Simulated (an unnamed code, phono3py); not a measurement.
# KCl (Sylvite): lattice thermal conductivity, full xx against temperature, fitted and tested on a withheld row

System: KCl (Sylvite), 1 K and 1 Cl in the cell, space group Fm-3m. Cell as run: a = 4.297, b = 4.297, c = 4.297 Å, angles 60.0, 60.0, 60.0°, 2 atoms. From the study “KCl (Sylvite, Fm-3m): lattice thermal conductivity”.

Method: DFT LDA, scalar-relativistic, plane waves, PAW; PAW set soft_1 (unnamed code). Settings shared by all rows: cutoff 420 eV, 6×6×6 k-mesh, fixed occupations, search for lower states off, third order supercell 3×3×3, pair cutoff 4.447 Å, distances inside cutoff 2, atoms in the supercell 54, q-mesh of the transport sums 17×17×17, isotopes natural, dipole term asked on, 6×6×6 q-mesh, PAW set soft 1. The program's warnings: rigid motions undeclared. A measured thermal conductivity near room temperature is 7.1 W/m/K (arXiv:1611.05714); the calculated 14.0 W/m/K differs by +98 %. The relaxed cell is 10 % smaller in volume than the database cell, which stiffens most phonons and usually raises κ; no run here tested that. Four-phonon, defect and boundary scattering, which are left out, would lower the calculated value; thermal expansion is left out too. The conductivities include the coherence part between close branches; the shares for grains, isotopes, branches and paths are of the relaxation-time populations alone.

Results; the value marked ? is withheld:

```tsv
temperature (K)	lattice thermal conductivity, full xx (W/m/K)
100	37.61
150	26.29
200	20.32
300	14.04
400	10.75
500	?
600	7.36
800	5.62
```

What lattice thermal conductivity, full xx should the row at temperature = 500 K hold? Fit a suitable law to the other rows.

**Law.** When phonons scatter mainly on other phonons, their number grows with T and κ falls roughly as 1/T at high temperature, a straight line of ln κ against ln T. Only rows from 300 K up are used. In symbols, ln κ = c0 + c1 ln T, with lattice thermal conductivity, full xx in W/m/K.

**Fit.** Least squares on 4 rows: the means are 6.1942 for ln T and 2.1848 for ln κ; the sums about the means are Sxx = 0.563159 and Sxy = -0.525793. So c1 = Sxy/Sxx = -0.93365 and c0 = 2.1848 − c1 × 6.1942 = 7.968.

```tsv
temperature (K)	ln T	ln κ	computed	fit	computed − fit
300	5.7038	2.6419	14.04	14.050	-0.010
400	5.9915	2.3749	10.75	10.741	0.009
600	6.3969	1.9961	7.36	7.356	0.004
800	6.6846	1.7263	5.62	5.623	-0.003
```

The exponent is c1 = -0.934, against −1 for the simple law.

**Prediction.** At temperature = 500 K, ln T = 6.2146, the fit gives ln κ = 2.1657, so the law predicts 8.721 W/m/K. The computed value is 8.73 W/m/K, 0.009 above the prediction (0.1 % of it). The row lies between fitted rows, so this is an interpolation.

Run time: 20 min on 8 threads of Intel Xeon at 2.70GHz, shared host (unnamed code, finite-displacement phonons and thermal conductivity, LDA, KCl, 2 atoms in the unit cell, k-mesh 6×6×6, cutoff 420 eV, q-mesh 6×6×6, third-order supercell 3×3×3, dense mesh 17×17×17).

[Logs are printed without paths, hosts, clocks, repeated set-up lines and the standing remarks that a program may print on its own settings, such as how far it seeks lower states.]

[Hosts, paths, dates, database ids (printed as entryN), source tags and the programs' standing remarks are cut or masked in the printed files.]

[A step with changed settings may run another functional than the one named; its input shows which.]
